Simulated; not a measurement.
# The hydrogen interstitial H_i (antibonding, by C) in SiC (P6_3mc) at charge −1, part 2 of 2

How does the lattice of SiC (P6_3mc) respond to H_i (antibonding, by C) at charge −1, and which states lie at the filling edge? The model is a cell of 108 host atoms with 1 H put in.

Plane-wave PAW DFT, r2SCAN; relaxation and single points of a defect supercell at fixed charge in a uniform background.

So far: Set-up; Geometry, r2SCAN.

**2. Geometry, r2SCAN (continued)**

Level of this step: plane-wave PAW DFT, r2SCAN; relaxation of all atoms of a defect supercell at fixed charge in a uniform background; PAW set soft_1.

The steps of the relaxation (22 of 24):

```
step  energy less that of the first step (eV)  largest force component (eV/Å)
   1                                   0.0000                          2.6668
   2                                  -3.3543                          1.3972
   3                                  -4.4199                          0.7671
   4                                  -4.3748                          1.2579
   5                                  -4.4583                          0.1858
   6                                  -4.4617                          0.0909
   8                                  -4.4709                          0.0775
   9                                  -4.4733                          0.1419
  10                                  -4.4775                          0.2966
  11                                  -4.4839                          0.2564
  12                                  -4.4917                          0.2838
  13                                  -4.5181                          0.5296
  14                                  -4.5624                          0.4767
  15                                  -4.6152                          0.4714
  16                                  -4.6085                          0.7602
  17                                  -4.6727                          0.5579
  19                                  -4.8966                          0.4889
  20                                  -5.0023                          0.2446
  21                                  -5.0341                          0.2555
  22                                  -5.0363                          0.0970
  23                                  -5.0415                          0.0414
  24                                  -5.0419                          0.0173
```

Relaxation steps 4, 16 were tried and not accepted.

The atoms that moved most (Å, from the sites as typed, ahead of the random displacement, the mean shift of all atoms taken out):

```
 atom      dx      dy      dz  length
 H109  -0.621  -1.378   0.874   1.746
  C59   0.019   0.027  -0.020   0.039
  C23  -0.016   0.024  -0.023   0.037
  C57   0.012   0.031   0.006   0.034
  C45   0.029   0.001   0.009   0.030
  C68  -0.013   0.024  -0.009   0.029
Si101  -0.003   0.024  -0.015   0.029
 C104  -0.012   0.024  -0.010   0.028
```

The largest force component ends at 0.0173 eV/Å, within the tolerance of 0.02 eV/Å. The energy fell by 5.04 eV, counted from the randomly displaced start.

Neighbours of H109 at the end:

```
atom  distance (Å)
 Si3         1.855
Si15         1.860
Si51         1.860
Si53         1.868
  C9         2.164
 C11         2.165
 C45         2.167
 C57         2.168
 C59         2.169
 C23         2.182
```

**3. Levels and charges at this geometry**

Defect states can disperse in a cell of this size, so the energy is taken again at a 2×2×2 shifted mesh, on the relaxed structure. This run also reports how far each state near the gap is spread, and the spin density at the nuclei.

The sampling is now a 2×2×2 shifted mesh.

File qm1_M2.point/input.yaml:

```yaml
crystal:
  checkpoint: "../qm1_M2.relax.run"
  host: checkpoint
total_charge: -1
basis:
  ecutwfc: 500
  xc_grid: 2
hamiltonian:
  xc: r2scan
  pseudopotentials: { kind: paw, paw: { folder: soft_1 } }
kpoints:
  mp_grid: { grid: [2, 2, 2], shift: [0.5, 0.5, 0.5] }
magnetization:
  spin_polarized: true
  initial_magnetization: 2
  spin_locking: { lock_magnetization: hard }
scf:
  occupations: { method: fermi_dirac, width: 0.01 }
  max_iter: 60
output:
  forces: true
  eigenvalues: true
  charged_corrections:
    epsilon: [7.09, 7.09, 7.35]
    static_epsilon: [10.43, 10.43, 10.95]
    defect_position: [0.490717, 0.509283, 0.565909]
  eigenstates: { localisation: true }
  populations: true
  efg: {}
checkpoint:
  read: "../qm1_M2.relax.run"
  write: "../qm1_M2.point.run"
  compress: false
  write_wavefunctions: false
  write_every: 100000
```

Run with:

```
$ dft run input.yaml --threads 4 --pin off --max-ram 15073MiB --backend cpu --events-out ev --progress --plain --runs-dir out
```

Numbers of over 12 decimals in the logs are rounded to 6 here.

The program printed:

```text
[...]
crystal.checkpoint: the structure is that of <dir>, a `relax` run, at its step 24: its result, under r2scan at a charge of -1 e; 109 atoms read, 0 with a starting moment; crystal.structure_sha256 for this input is
[...]
Crystal: 109 atoms, lattice volume = 1066.620 Å³
Basis set: ecut = 500 eV, 27187 PW (Γ), exchange–correlation on 144×144×240 points (8 copies of the dense FFT grid, shifted against one another)
Bands: 327, of which v1, the nominal top of the filled ones, is band 217 counted from 1 (216 counted from 0)
Symmetry: 1 space group operations
[...]
k-points: 4 of 8 (time reversal used)
[...]
Stability of the state it starts from, as read at its close in the collinear treatment: not read, because the mixer in use, unlike msr1, does not test its closes by its own steps (another_mixer); its run was given moments
Starting moments: Σ|m| = 2 μB on 109 of 109 sites; this step starts from the density that it was given
[...]
SCF iter  11: F=-48130.271759 eV  HF=-48130.271759 eV  |F-HF|=3.07e-9  |Δ(HF+E_count)|=   8.41e-9  Δρ=6.82e-7 (↑6.82e-7 ↓6.50e-7)  dr2=1.35e-8  dr2_τ=6.44e-11  dr2_m=3.63e-10  M=2.000 μB ∫|m|=2.117 μB  ethr=9.50e-12  ⟨swp⟩=3.0  Hψ=5795  notcnv=0
SCF 1 converged in 11 iterations: F = -48130.271759 eV  dr2 = 1.35e-8
[...]
this state was not tested for a lower state beside it, because the mixer in use, unlike msr1, does not test its closes by its own steps (another_mixer; see scf.mixing.algorithm and scf.lower_state_search)
SCF converged after 11 iterations
Magnetization: 2.0000 μB (218.0000 up, 216.0000 down)
Absolute magnetization: 2.1186 μB (∫|ρ↑−ρ↓|, with the PAW one-centre terms)
[...]
Per-site moments (μB) at R_I (Å): [(0.00278775, 0.763587), (0.00209808, 0.765125), (0.00771556, 0.765071), [... 106 left out ...]
Free energy (F): -48130.271759 eV
[...]
Internal energy: -48130.270482 eV  (E = F + TS)
E sigma→0 (E₀):  -48130.271120 eV
Entropy (-TS):   -0.001277 eV (-0.012 meV/atom)
Fermi energy:    11.792073 (↑ 12.804466, ↓ 10.383523) eV
[...]
--- Forces (eV/Å), atoms counted from 1 ---
  atom   1  Si     0.00404034     0.00444122     0.07537888
  atom   2  Si     0.00456794    -0.00046245    -0.04525223
  [... 12 atoms left out ...]
  atom  15  Si     0.07044403    -0.04123899     0.10701936
  [... 7 atoms left out ...]
  atom  23  C     -0.04253748     0.03573941     0.00318527
  [... 27 atoms left out ...]
  atom  51  Si    -0.00967135     0.05942231    -0.02088584
  [... 1 atom left out ...]
  atom  53  Si     0.08575802    -0.04701664     0.00611065
  [... 3 atoms left out ...]
  atom  57  C     -0.02679419    -0.00808206    -0.07120114
  [... 1 atom left out ...]
  atom  59  C     -0.09003883     0.00592116     0.02357008
  [... 3 atoms left out ...]
  atom  63  Si     0.10593106    -0.04723379     0.08036912
  [... 7 atoms left out ...]
  atom  71  C     -0.05634146     0.03148102    -0.00316188
  [... 29 atoms left out ...]
  atom 101  Si     0.09812437    -0.03776883     0.03942479
  [... 7 atoms left out ...]
  atom 109  H     -0.00464181     0.01237166    -0.01089526
  max |Σ_I F_I| component: 8.20e-3 eV/Å
--- PAW observables at the nuclei: V_zz in 10²¹ V/m², potentials from the cell's mean, atoms counted from 1 ---
  [... 28 lines on atoms farther from the defect left out ...]
  atom  15  Si V_zz =    -0.139219   η = 0.4728   by run symmetry: allowed
            electrostatic potential = -1362.268685 V   contact ρ = 12850.544140 e/Å³   contact ρ_s (e/Å³): all electrons +0.264393, valence +0.270921
  [... 14 lines on atoms farther from the defect left out ...]
  atom  23  C  V_zz =    -0.194834   η = 0.8369   by run symmetry: allowed
[...]
atom  51  Si V_zz =    +0.149371   η = 0.0963   by run symmetry: allowed
[...]
atom  53  Si V_zz =    -0.146055   η = 0.5861   by run symmetry: allowed
[...]
atom  57  C  V_zz =    -0.198366   η = 0.4568   by run symmetry: allowed
[...]
atom  59  C  V_zz =    -0.225212   η = 0.2867   by run symmetry: allowed
[...]
atom  63  Si V_zz =    -0.175299   η = 0.9543   by run symmetry: allowed
[...]
atom  71  C  V_zz =    +0.046718   η = 0.6073   by run symmetry: allowed
[...]
atom 101  Si V_zz =    +0.235685   η = 0.5707   by run symmetry: allowed
[...]
atom 109  H  V_zz =    -0.026939   η = 0.7759   by run symmetry: allowed
[...]
F Makov-Payne    = n/a  (the rows are of the electrons' constant alone; dft place-levels tells what screens the charge)
[...]
--- Band table (eV; the first three rows and the last of 8) ---
[...]
[... further k-points left out ...]
--- Löwdin populations: 109 sites ---
  site symbol       q [e]    m [muB]
     0     Si      2.9085     0.0077
     1     Si      2.9103     0.0087
  [... 12 atoms left out ...]
    14     Si      2.9508     0.0084
  [... 7 atoms left out ...]
    22      C      4.9944     0.0528
  [... 27 atoms left out ...]
    50     Si      2.9501     0.0101
  [... 1 atom left out ...]
    52     Si      2.9478     0.0020
  [... 3 atoms left out ...]
    56      C      4.9913     0.0602
  [... 1 atom left out ...]
    58      C      4.9944     0.0599
  [... 3 atoms left out ...]
    62     Si      2.9274     0.0160
  [... 7 atoms left out ...]
    70      C      5.0074     0.0046
  [... 29 atoms left out ...]
   100     Si      2.9246     0.0114
  [... 7 atoms left out ...]
   108      H      0.9858     0.4326
  spilling = 0.010785 (of n_electrons = 434.000000)
```

Wall time 6.8 min (4 threads of Arm Neoverse V2, shared host); peak memory 8.7 GiB.

Under r2SCAN at a 2×2×2 shifted mesh the largest force component on this structure is 0.16 eV/Å, so it isn't at rest in these settings.

States next to the filling edge at the first k-point, on the run's own zero (eigenstates.tsv). The participation number counts the atoms that a state is spread over, of 109; bands count from 0.

```
spin  band  energy (eV)  occupation  participation  largest share on  share
down   210        9.240        1.00           73.8               C58   0.02
down   211        9.377        1.00           73.7               C80   0.02
down   212        9.505        1.00           83.3               C57   0.02
down   213        9.514        1.00           79.5               C34   0.02
down   214        9.599        1.00           84.0               C21   0.02
down   215        9.741        1.00           82.3               C58   0.02
down   216       11.018        0.00           10.2              H109   0.28
down   217       12.844        0.00           99.4              Si99   0.02
down   218       13.004        0.00           70.9              Si40   0.03
down   219       13.165        0.00           95.1              Si64   0.02
down   220       13.377        0.00           89.6              Si27   0.02
  up   212        9.481        1.00           82.3              C105   0.02
  up   213        9.494        1.00           77.7               C46   0.02
  up   214        9.575        1.00           83.9               C79   0.02
  up   215        9.720        1.00           81.5               C10   0.02
  up   216        9.951        1.00           12.8              H109   0.24
  up   217       12.769        0.97           99.2               Si3   0.02
  up   218       12.942        0.00           74.4              Si40   0.02
  up   219       13.091        0.00           94.9              Si64   0.02
  up   220       13.310        0.00           87.2              Si27   0.02
  up   221       13.535        0.00           99.6              Si29   0.02
  up   222       14.001        0.00           97.1              Si99   0.02
```

Under r2SCAN at the first k-point of a 2×2×2 shifted mesh, the highest filled state is spin up, spread over 99 of 109 atoms, and the lowest empty one, 1.75 eV below it, is spin down, spread over 10 of 109 atoms.

Valence electrons by atom (Löwdin), nearest atoms first, with the excess over far atoms of the same element, which can also hold differences between inequivalent host sites (the log counts sites from 0):

```
 atom  distance from the centre (Å)  electrons  excess
  C59                          1.10      4.994  -0.015
 H109                          1.74      0.986       -
 Si53                          1.80      2.948   0.025
 Si51                          1.81      2.950   0.027
Si101                          1.84      2.925   0.002
  C57                          2.24      4.991  -0.018
  C23                          2.25      4.994  -0.015
  C71                          2.26      5.007  -0.002
```

The largest moments in the atoms' spheres: H109 0.35, C9 0.04, C57 0.04, C11 0.04, C59 0.04, C45 0.03 μB.

Isotropic hyperfine couplings from the contact spin densities (Fermi contact term with core polarisation, no dipolar part), the largest:

```
atom  isotope  distance from the centre (Å)  contact spin density (e/Å³)  A (MHz)
H109       1H                          1.74                         1.42    471.0
 Si3     29Si                          3.52                        0.306    -20.2
Si51     29Si                          1.81                        0.306    -20.1
  C9      13C                          3.77                        0.240     20.0
 C11      13C                          3.22                        0.239     19.9
 C59      13C                          1.10                        0.238     19.8
 C57      13C                          2.24                        0.237     19.7
Si15     29Si                          2.65                        0.264    -17.4
 C45      13C                          3.23                        0.172     14.3
 C23      13C                          2.25                        0.168     14.0
```

From the caveats of place-levels on the r2SCAN run of this state at a 2×2×2 shifted mesh, each cut to its opening words:

- charge −1 (2 μB): how wide its charge is, is not read beside other atoms or cores, and a band state would take no correction
- charge −1 (2 μB): its alignment with the host at atomic sites is doubtful: the mean over the far sites moves by -0.1292 eV from their farther parts to their nearer, more than [...]
- charge −1 (2 μB): its sublattices stand up to 0.0110 Å off the host's, which by the two runs' forces adds about +0.01 eV to its energy against the host's, and moves the band [...]
- charge −1 (2 μB): its moments are held at its close (magnetization.spin_locking), by a field of 0.995 eV a Bohr magneton, and its energy and levels are of the state that this [...]
- charge −1 (2 μB): flagged: stability check not made

**4. Summary of results**

```yaml
charge: −1
total_moment: 2.00 μB, locked in the input
energy_over_the_lowest_state_of_this_charge_uncorrected: 0.11 eV
energy_gained_in_the_first_finished_relaxation_of_this_state_as_set_up: 5.04 eV, from the start as set up
largest_displacement_from_the_places_given_at_the_start: 1.75 Å
neighbours_of_h109: Si 1.85, Si 1.86, Si 1.86, Si 1.87, C 2.16, C 2.17, C 2.17, C 2.17, C 2.17, C 2.18 Å
highest_filled_state_at_the_first_k_point: spin up, spread over 99 of 109 atoms
lowest_empty_state_at_the_first_k_point: 1.75 eV below it, spin down, spread over 10 of 109 atoms
```

At charge −1 the cell relaxes by 5.04 eV from its start (a figure that depends in part on that start) in its first finished relaxation; after the last one (r2SCAN) atoms stand up to 1.75 Å from the places given at the start; at the first k-point the highest filled state is spread over 99 of 109 atoms and the lowest empty one lies 1.75 eV below it. place-levels (r2SCAN) holds charge −1 at 0 μB (lowest) and 2 μB (0.09 eV over the lowest), and puts (0/−1) at 2.17 eV (with band filling) (no change of the lowest state) above the valence top, with a gap of 2.37 eV. Another run of this charge, with another spin or start, lies 0.11 eV lower under r2SCAN at a 2×2×2 shifted mesh, a margin that sampling or further relaxation can turn. The energy fell by 5.042 eV from the randomly displaced start; against the sites as typed, H109 ends farthest off, by 1.75 Å, once the mean shift is taken out. H109 ends 1.74 Å from where it was put, so the defect's name tells the start alone. Keep in mind: r2SCAN makes the gap too small and tends to spread out bound carriers; force components of up to 0.16 eV/Å remain in a run at the final settings.

[Logs are printed without paths, hosts, clocks, repeated set-up lines and the standing remarks that a program may print on its own settings, such as how far it seeks lower states.]

[Hosts, paths, dates, database ids (printed as entryN), source tags and the programs' standing remarks are cut or masked in the printed files.]

[A defect's name tells the site on which it was built; relaxed atoms can leave that site.]

[For some hosts the program warned that the k-mesh of the response run may be too coarse for force constants and the static dielectric constant; such warnings are not shown here.]
